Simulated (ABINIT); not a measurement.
# AgBr (Fm-3m): G0W0 with and without spin-orbit coupling

Aim: spinor G0W0 for AgBr (Fm-3m) beside the scalar-relativistic result.

Main program and level: ABINIT 10.8.3; PBE and many-body steps on it, plane waves.

The database entry behind the starting cell differs from later determinations by our own check (about 0.6 % short of the room-temperature cell), so it need not match the best structure at ambient conditions.

### 1. Set-up

It takes space group Fm-3m (No. 225, cubic). Conventional cell: a = 5.740 Å, b = 5.740 Å, c = 5.740 Å, α = 90.00°, β = 90.00°, γ = 90.00°. Nearest to Ag lie 6 Br at 2.87 Å. Nearest to Br lie 6 Ag at 2.87 Å. Farther neighbours and most contacts between anions are not listed.

As a file:

```cif
data_structure
_symmetry_space_group_name_H-M 'Fm-3m'
_symmetry_Int_Tables_number 225
_cell_length_a 5.7403
_cell_length_b 5.7403
_cell_length_c 5.7403
_cell_angle_alpha 90.000
_cell_angle_beta 90.000
_cell_angle_gamma 90.000
_cell_volume 189.15
loop_
_atom_site_label
_atom_site_type_symbol
_atom_site_symmetry_multiplicity
_atom_site_Wyckoff_symbol
_atom_site_fract_x
_atom_site_fract_y
_atom_site_fract_z
_atom_site_occupancy
Ag1 Ag 4 a 0.00000 0.00000 0.00000 1
Br1 Br 4 b 0.50000 0.00000 0.00000 1
```

The cell and positions come from the Crystallography Open Database and are kept as given unless a step says otherwise.

### 2. Empty states on the mesh, 4×4×4 mesh, 112 bands

This step: ABINIT 10.8.3; DFT, PBE, plane waves, norm-conserving pseudopotentials.

The sums over transitions need many empty states on a uniform mesh; this step solves for them.

Input file run.abi:

```
acell 3*1.0 Angstrom
rprim 
  -0.000000000000 2.870150000000 2.870150000000
  2.870150000000 0.000000000000 2.870150000000
  2.870150000000 2.870150000000 0.000000000000
ntypat 2
znucl 47 35
natom 2
typat 1 2
xred 
  0.000000000000 0.000000000000 0.000000000000
  0.500000000000 0.500000000000 0.500000000000
pp_dirpath "pseudos"
pseudos "Ag.upf, Br.upf"
ecut 37
ngkpt 4 4 4
nshiftk 1
shiftk 0 0 0
kptopt 1
chksymbreak 0
irdden 1
istwfk *1
nband 112
prtvol 0
optdriver 6
gwr_task "HDIAGO"
paral_kgb 0
occopt 1
indata_prefix "in"
outdata_prefix "out"
tmpdata_prefix "tmp"
```

Command:

```console
> OMP_NUM_THREADS=1 mpirun -n 4 abinit run.abi > log
```

Numbers of over 12 decimals in the logs are rounded to 6 here.

The program printed:

```text
.Version 10.8.3 of ABINIT. v10.8.2 released Aug 2026.

 Symmetries : space group Fm -3 m (#225); Bravais cF (face-center cubic)
[... echo of the input left out ...]
== DATASET  1 ==================================================================
-   mpi_nproc: 4, omp_nthreads: 1 (-1 if OMP is not activated)

--- !DatasetInfo
iteration_state: {dtset: 1, }
dimensions: {natom: 2, nkpt: 8, mband: 112, nsppol: 1, nspinor: 1, nspden: 1, mpw: 3479, }
cutoff_energies: {ecut:  37.0, pawecutdg:  -1.0, }
[...]
Indirect band gap semiconductor
 Fundamental gap:     0.672 (eV)
   VBM:     4.902 (eV) at k: [ 5.0000E-01,  0.0000E+00,  0.0000E+00]
   CBM:     5.574 (eV) at k: [ 0.0000E+00,  0.0000E+00,  0.0000E+00]
 Direct gap:         2.604 (eV) at k: [ 0.0000E+00,  0.0000E+00,  0.0000E+00]

== END DATASET(S) ==============================================================
================================================================================

 -outvars: echo values of variables after computation  --------
           etotal      0.0000000000E+00
            nband         112
             nkpt           8
          spgroup         225
 [... the other variables as echoed above ...]

 Calculation completed.
```

It took 62 s on 4 MPI ranks of Arm Neoverse V1, shared host; peak memory 2.8 GiB; 4.1 min of CPU time.

This step gave:

* gap: 0.6721 eV
* k of the valence top: 0.5, 0, 0
* k of the conduction bottom: 0, 0, 0
* least direct gap: 2.604 eV
* k points computed: 8
* lowest point of the top converged band, above the valence top: 80.7831 eV

On this mesh the gap is 0.672 eV.

The density comes from a self-consistent run that is not shown.

### 3. Screening, 4×4×4 mesh, 104 bands, screening to 149.7 eV

The RPA dielectric matrix is built and inverted for each q.

This step: RPA screening on PBE, plane waves, norm-conserving pseudopotentials.

Changes to run.abi since step 2:

```diff
@@ -20,10 +20,11 @@
 chksymbreak 0
-irdden 1
 istwfk *1
-nband 112
-prtvol 0
-optdriver 6
-gwr_task "HDIAGO"
-paral_kgb 0
 occopt 1
+irdwfk 1
+optdriver 3
+nband 104
+ecuteps 5.5
+inclvkb 0
+awtr 1
+symchi 1
 indata_prefix "in"
```

The program printed:

```text
.Version 10.8.3 of ABINIT. v10.8.2 released Aug 2026.

 Symmetries : space group Fm -3 m (#225); Bravais cF (face-center cubic)
[... echo of the input left out ...]
== DATASET  1 ==================================================================
-   mpi_nproc: 4, omp_nthreads: 1 (-1 if OMP is not activated)

--- !DatasetInfo
iteration_state: {dtset: 1, }
dimensions: {natom: 2, nkpt: 8, mband: 104, nsppol: 1, nspinor: 1, nspden: 1, mpw: 3479, }
cutoff_energies: {ecut:  37.0, pawecutdg:  -1.0, }
electrons: {nelect:   2.60000000E+01, charge:   0.00000000E+00, occopt:   1.00000000E+00, tsmear:   1.00000000E-02, }

 SCREENING: Calculation of the susceptibility and dielectric matrices

 Based on a program developped by R.W. Godby, V. Olevano, G. Onida, and L. Reining.
 Incorporated in ABINIT by V. Olevano, G.-M. Rignanese, and M. Torrent.
.Using double precision arithmetic ; gwpc =  8

[... cell and pseudopotentials left out ...]
--------------------------------------------------------------------------------

 ==== K-mesh for the wavefunctions ====
 Number of points in the irreducible wedge :     8
[... list of points left out ...]
 Together with 48 symmetry operations and time-reversal symmetry
 yields    64 points in the full Brillouin Zone.

 ==== Q-mesh for the screening function ====
 Number of points in the irreducible wedge :     8
[... list of points left out ...]
 Together with 48 symmetry operations and time-reversal symmetry
 yields    64 points in the full Brillouin Zone.

 setmesh: FFT mesh size selected  =    30x   30x   30
          total number of points  =        27000

 vcoul_init : cutoff-mode = AUXILIARY_FUNCTION
 q-points for optical limit:   1
     1)      0.000010    0.000020    0.000030

- screening: taking advantage of time-reversal symmetry
- Maximum band index for partially occupied states nbvw = 13
- Remaining bands to be divided among processors   nbcw = 91
- Number of bands treated by each node ~22

 Number of electrons calculated from density =   26.0000; Expected =   26.0000
 average of density, n =  0.081477
 r_s =    1.4310
 omega_plasma =   27.5342 [eV]

 calculating chi0 at frequencies [eV] :
  1    0.000000E+00    0.000000E+00
  2    0.000000E+00    2.753418E+01

--------------------------------------------------------------------------------
  q-point number  1        q = ( 0.000000, 0.000000, 0.000000) [r.l.u.]
--------------------------------------------------------------------------------
[... chi0 elements left out ...]
 For q-point:  0.000010 0.000020 0.000030
  dielectric constant =   6.8028
  dielectric constant without local fields =   7.3408

  Average fulfillment of the sum rule on Im[epsilon] for q-point    1 :     67.31  [%]
[... wings left out ...]
  q-point number  2        q = ( 0.250000, 0.000000, 0.000000) [r.l.u.]
--------------------------------------------------------------------------------
[... chi0 elements left out ...]
  Average fulfillment of the sum rule on Im[epsilon] for q-point    2 :     80.36  [%]

 [... 6 further q-points ...]
```

Wall time 26 s (4 MPI ranks); peak memory 0.89 GiB.

Numbers from this step:

| Quantity | Value |
| --- | --- |
| ε∞ with local fields, on this mesh, along the program's q direction | 6.803 |
| the same without local fields | 7.341 |
| plasma frequency | 27.53 eV |
| plane waves in the screening matrix | 181 |

Local fields lower ε∞ by 7 %. On a Γ-centred mesh this coarse the value itself is usually too large, while a short band sum pulls it down.

### 4. Scalar-relativistic

The self-energy is evaluated for the states that the input lists, and the levels follow from it, in one-shot runs by the linearised quasiparticle equation.

This step: G0W0 on PBE, plane waves, norm-conserving pseudopotentials.

Changes to run.abi since step 3:

```diff
@@ -23,8 +23,17 @@
 irdwfk 1
-optdriver 3
+optdriver 4
 nband 104
+gwcalctyp 0
+ecutsigx 37
+symsigma 1
+nkptgw 2
+kptgw 
+  0.5000000000 0.0000000000 0.0000000000
+  0.0000000000 0.0000000000 0.0000000000
+bdgw 
+  12 15
+  11 17
 ecuteps 5.5
-inclvkb 0
-awtr 1
-symchi 1
+irdscr 1
+ppmodel 1
 indata_prefix "in"
```

The program printed:

```text
.Version 10.8.3 of ABINIT. v10.8.2 released Aug 2026.

 Symmetries : space group Fm -3 m (#225); Bravais cF (face-center cubic)
[... echo of the input left out ...]
== DATASET  1 ==================================================================
-   mpi_nproc: 4, omp_nthreads: 1 (-1 if OMP is not activated)

--- !DatasetInfo
iteration_state: {dtset: 1, }
dimensions: {natom: 2, nkpt: 8, mband: 104, nsppol: 1, nspinor: 1, nspden: 1, mpw: 3479, }
cutoff_energies: {ecut:  37.0, pawecutdg:  -1.0, }
electrons: {nelect:   2.60000000E+01, charge:   0.00000000E+00, occopt:   1.00000000E+00, tsmear:   1.00000000E-02, }

 SIGMA: Calculation of the GW corrections

 Based on a program developped by R.W. Godby, V. Olevano, G. Onida, and L. Reining.
 Incorporated in ABINIT by V. Olevano, G.-M. Rignanese, and M. Torrent.
.Using double precision arithmetic ; gwpc =  8

[... cell and pseudopotentials left out ...]
--------------------------------------------------------------------------------

 ==== K-mesh for the wavefunctions ====
 Number of points in the irreducible wedge :     8
[... list of points left out ...]
 Together with 48 symmetry operations and time-reversal symmetry
 yields    64 points in the full Brillouin Zone.

 ==== Q-mesh for screening function ====
 Number of points in the irreducible wedge :     8
[... list of points left out ...]
 Together with 48 symmetry operations and time-reversal symmetry
 yields    64 points in the full Brillouin Zone.

 vcoul_init : cutoff-mode = AUXILIARY_FUNCTION
 q-points for optical limit:   1
     1)      0.000010    0.000020    0.000030
 setmesh: FFT mesh size selected  =    45x   45x   45
          total number of points  =        91125

 Number of electrons calculated from density =   26.0000; Expected =   26.0000
 average of density, n =  0.081477
 r_s =    1.4310
 omega_plasma =   27.5342 [eV]

 === KS Band Gaps ===
  >>>> For spin  1
   Minimum direct gap =   2.6040 [eV], located at k-point      :   0.0000  0.0000  0.0000
   Fundamental gap    =   0.6721 [eV], Top of valence bands at :   0.5000  0.0000  0.0000
                                       Bottom of conduction at :   0.0000  0.0000  0.0000
 SIGMA fundamental parameters:
 PLASMON POLE MODEL  1
 number of plane-waves for SigmaX                 3479
 number of plane-waves for SigmaC and W            181
 number of plane-waves for wavefunctions          3479
 number of bands                                   104
 number of independent spin polarizations            1
 number of spinorial components                      1
 number of k-points in IBZ                           8
 number of q-points in IBZ                           8
 number of symmetry operations                      48
 number of k-points in BZ                           64
 number of q-points in BZ                           64
 number of frequencies for dSigma/dE                 9
 frequency step for dSigma/dE [eV]                0.25
 number of omega for Sigma on real axis              0
 max omega for Sigma on real axis  [eV]           0.00
 zcut for avoiding poles [eV]                     0.10

 EPSILON^-1 parameters (SCR file):
 dimension of the eps^-1 matrix on file            181
 dimension of the eps^-1 matrix used               181
 number of plane-waves for wavefunctions          3479
 number of bands                                   104
 number of q-points in IBZ                           8
 number of frequencies                               2
 number of real frequencies                          1
 number of imag frequencies                          1

 matrix elements of self-energy operator (all in [eV])

 Perturbative Calculation

--- !SelfEnergy_ee
iteration_state: {dtset: 1, }
kpoint     : [   0.500,    0.000,    0.000, ]
spin       : 1
KS_gap     :    3.739
QP_gap     :    4.477
Delta_QP_KS:    0.738
data: !SigmaeeData |
     Band     E0 <VxcDFT>   SigX SigC(E0)      Z dSigC/dE  Sig(E)    E-E0       E
       12   4.902 -19.825 -24.070   3.488   0.799  -0.252 -20.430  -0.604   4.297
       13   4.902 -19.825 -24.070   3.488   0.799  -0.252 -20.430  -0.604   4.297
       14   8.640  -8.808  -4.761  -3.886   0.832  -0.201  -8.674   0.134   8.775
       15  11.496 -13.328  -7.291  -5.006   0.800  -0.250 -12.503   0.825  12.321

--- !SelfEnergy_ee
iteration_state: {dtset: 1, }
kpoint     : [   0.000,    0.000,    0.000, ]
spin       : 1
KS_gap     :    2.604
QP_gap     :    3.720
Delta_QP_KS:    1.116
data: !SigmaeeData |
     Band     E0 <VxcDFT>   SigX SigC(E0)      Z dSigC/dE  Sig(E)    E-E0       E
       11   2.970 -13.222 -16.694   2.466   0.798  -0.254 -14.024  -0.803   2.167
       12   2.970 -13.222 -16.694   2.466   0.798  -0.254 -14.024  -0.803   2.167
       13   2.970 -13.222 -16.694   2.466   0.798  -0.254 -14.024  -0.803   2.167
       14   5.574 -10.605  -6.493  -3.733   0.826  -0.210 -10.291   0.313   5.887
       15  14.829 -11.431  -6.553  -4.291   0.820  -0.219 -10.950   0.481  15.309
       16  14.829 -11.431  -6.553  -4.291   0.820  -0.219 -10.950   0.481  15.309
       17  14.829 -11.431  -6.553  -4.291   0.820  -0.219 -10.950   0.481  15.309

== END DATASET(S) ==============================================================
================================================================================

 -outvars: echo values of variables after computation  --------
           etotal      0.0000000000E+00
            nband         104
             nkpt           8
          spgroup         225
 [... the other variables as echoed above ...]

 Calculation completed.
```

Run time: 8.3 s. Hardware: 4 MPI ranks; peak memory 0.88 GiB.

This step gave:

- G0W0 gap on the points computed: 1.590 eV
- starting gap on the mesh: 0.6721 eV
- k of the valence top: 0.5, 0, 0
- k of the conduction bottom: 0, 0, 0
- Z at the valence top: 0.799
- Z at the conduction bottom: 0.826
- least direct G0W0 gap on the computed points: 3.720 eV

The gap on the mesh goes from 0.67 eV to 1.59 eV, a correction of +0.92 eV.

### 5. Empty states on the mesh, 4×4×4 mesh, 228 bands

This step: DFT, PBE with spin-orbit coupling, plane waves, norm-conserving pseudopotentials.

Changes to run.abi since step 4:

```diff
@@ -15,2 +15,3 @@
 ecut 37
+nspinor 2
 ngkpt 4 4 4
@@ -20,20 +21,10 @@
 chksymbreak 0
+iscf -2
+irdden 1
 istwfk *1
-occopt 1
-irdwfk 1
-optdriver 4
-nband 104
-gwcalctyp 0
-ecutsigx 37
-symsigma 1
-nkptgw 2
-kptgw 
-  0.5000000000 0.0000000000 0.0000000000
-  0.0000000000 0.0000000000 0.0000000000
-bdgw 
-  12 15
-  11 17
-ecuteps 5.5
-irdscr 1
-ppmodel 1
+nband 228
+nbdbuf 20
+tolwfr 1e-09
+nstep 60
+prtvol 0
 indata_prefix "in"
```

The program printed:

```text
.Version 10.8.3 of ABINIT. v10.8.2 released Aug 2026.

 Symmetries : space group Fm -3 m (#225); Bravais cF (face-center cubic)
[... echo of the input left out ...]
== DATASET  1 ==================================================================
-   mpi_nproc: 4, omp_nthreads: 1 (-1 if OMP is not activated)

--- !DatasetInfo
iteration_state: {dtset: 1, }
dimensions: {natom: 2, nkpt: 8, mband: 228, nsppol: 1, nspinor: 2, nspden: 1, mpw: 3479, }
cutoff_energies: {ecut:  37.0, pawecutdg:  -1.0, }
[...]
3.18098    3.18098    3.18098    3.18098    3.20614    3.20614    3.20614    3.20614
   3.26849    3.26849    3.26849    3.26849    3.26850    3.26851    3.31136    3.31179
   3.31512    3.31515    3.31529    3.31905
 prteigrs : prtvol=0 or 1, do not print more k-points.

== END DATASET(S) ==============================================================
================================================================================

 -outvars: echo values of variables after computation  --------
            nband         228
             nkpt           8
          spgroup         225
 [... the other variables as echoed above ...]

 Calculation completed.
```

It took 3.2 min on 4 MPI ranks; peak memory 0.59 GiB.

This step gave:

```yaml
gap: 0.5878 eV
k_of_the_valence_top: 0.5, 0, 0
k_of_the_conduction_bottom: 0, 0, 0
least_direct_gap: 2.426 eV
k_points_computed: 8
lowest_point_of_the_top_converged_band_above_the_valence_top: 80.6965 eV
```

On this mesh the gap is 0.588 eV.

The density comes from a self-consistent run that is not shown, made with spin-orbit coupling and fully relativistic files.

### 6. Screening, 4×4×4 mesh, 208 bands, screening to 149.7 eV

This step: RPA screening on PBE with spin-orbit coupling, plane waves, norm-conserving pseudopotentials.

Changes to run.abi since step 5:

```diff
@@ -21,10 +21,11 @@
 chksymbreak 0
-iscf -2
-irdden 1
 istwfk *1
-nband 228
-nbdbuf 20
-tolwfr 1e-09
-nstep 60
-prtvol 0
+occopt 1
+irdwfk 1
+optdriver 3
+nband 208
+ecuteps 5.5
+inclvkb 0
+awtr 1
+symchi 1
 indata_prefix "in"
```

The program printed:

```text
.Version 10.8.3 of ABINIT. v10.8.2 released Aug 2026.

 Symmetries : space group Fm -3 m (#225); Bravais cF (face-center cubic)
[... echo of the input left out ...]
== DATASET  1 ==================================================================
-   mpi_nproc: 4, omp_nthreads: 1 (-1 if OMP is not activated)

--- !DatasetInfo
iteration_state: {dtset: 1, }
dimensions: {natom: 2, nkpt: 8, mband: 208, nsppol: 1, nspinor: 2, nspden: 1, mpw: 3479, }
cutoff_energies: {ecut:  37.0, pawecutdg:  -1.0, }
electrons: {nelect:   2.60000000E+01, charge:   0.00000000E+00, occopt:   1.00000000E+00, tsmear:   1.00000000E-02, }

 SCREENING: Calculation of the susceptibility and dielectric matrices

 Based on a program developped by R.W. Godby, V. Olevano, G. Onida, and L. Reining.
 Incorporated in ABINIT by V. Olevano, G.-M. Rignanese, and M. Torrent.
.Using double precision arithmetic ; gwpc =  8

[... cell and pseudopotentials left out ...]
--------------------------------------------------------------------------------

 ==== K-mesh for the wavefunctions ====
 Number of points in the irreducible wedge :     8
[... list of points left out ...]
 Together with 48 symmetry operations and time-reversal symmetry
 yields    64 points in the full Brillouin Zone.

 ==== Q-mesh for the screening function ====
 Number of points in the irreducible wedge :     8
[... list of points left out ...]
 Together with 48 symmetry operations and time-reversal symmetry
 yields    64 points in the full Brillouin Zone.

 setmesh: FFT mesh size selected  =    30x   30x   30
          total number of points  =        27000

 vcoul_init : cutoff-mode = AUXILIARY_FUNCTION
 q-points for optical limit:   1
     1)      0.000010    0.000020    0.000030

- screening: taking advantage of time-reversal symmetry
- Maximum band index for partially occupied states nbvw = 26
- Remaining bands to be divided among processors   nbcw = 182
- Number of bands treated by each node ~45

 Number of electrons calculated from density =   26.0000; Expected =   26.0000
 average of density, n =  0.081477
 r_s =    1.4310
 omega_plasma =   27.5342 [eV]

 calculating chi0 at frequencies [eV] :
  1    0.000000E+00    0.000000E+00
  2    0.000000E+00    2.753418E+01

--------------------------------------------------------------------------------
  q-point number  1        q = ( 0.000000, 0.000000, 0.000000) [r.l.u.]
--------------------------------------------------------------------------------
[... chi0 elements left out ...]
 For q-point:  0.000010 0.000020 0.000030
  dielectric constant =   6.8618
  dielectric constant without local fields =   7.4001

  Average fulfillment of the sum rule on Im[epsilon] for q-point    1 :     67.35  [%]
[... wings left out ...]
  q-point number  2        q = ( 0.250000, 0.000000, 0.000000) [r.l.u.]
--------------------------------------------------------------------------------
[... chi0 elements left out ...]
  Average fulfillment of the sum rule on Im[epsilon] for q-point    2 :     80.67  [%]

 [... 6 further q-points ...]
```

Wall time 4.1 min (4 MPI ranks); peak memory 2.5 GiB.

This step gave:

| Quantity | Value |
| --- | --- |
| ε∞ with local fields, on this mesh, along the program's q direction | 6.862 |
| the same without local fields | 7.400 |
| plasma frequency | 27.53 eV |
| plane waves in the screening matrix | 181 |

(Part 1 of 2 ends here.)

[Paths, hosts, dates, memory and timing lines, banners, echoed tables and standing remarks are left out of the program output.]

[Logs are printed without paths, hosts, clocks, repeated set-up lines and the standing remarks that a program may print on its own settings, such as how far it seeks lower states.]

[Runs of the session that timed out or met a known fault of the program may be left out.]

[Hosts, paths, dates, database ids (printed as entryN), source tags and the programs' standing remarks are cut or masked in the printed files.]

[G0W0 gaps are taken among the corrected bands and points alone; a level outside them can change the order at an edge.]

[Where the unnamed code stands beside ABINIT at settings called matched, ABINIT's density can come from a denser mesh and the files from another edition; pairs whose starting gaps differed by over 0.03 eV were left out, so agreement reads better than it is.]
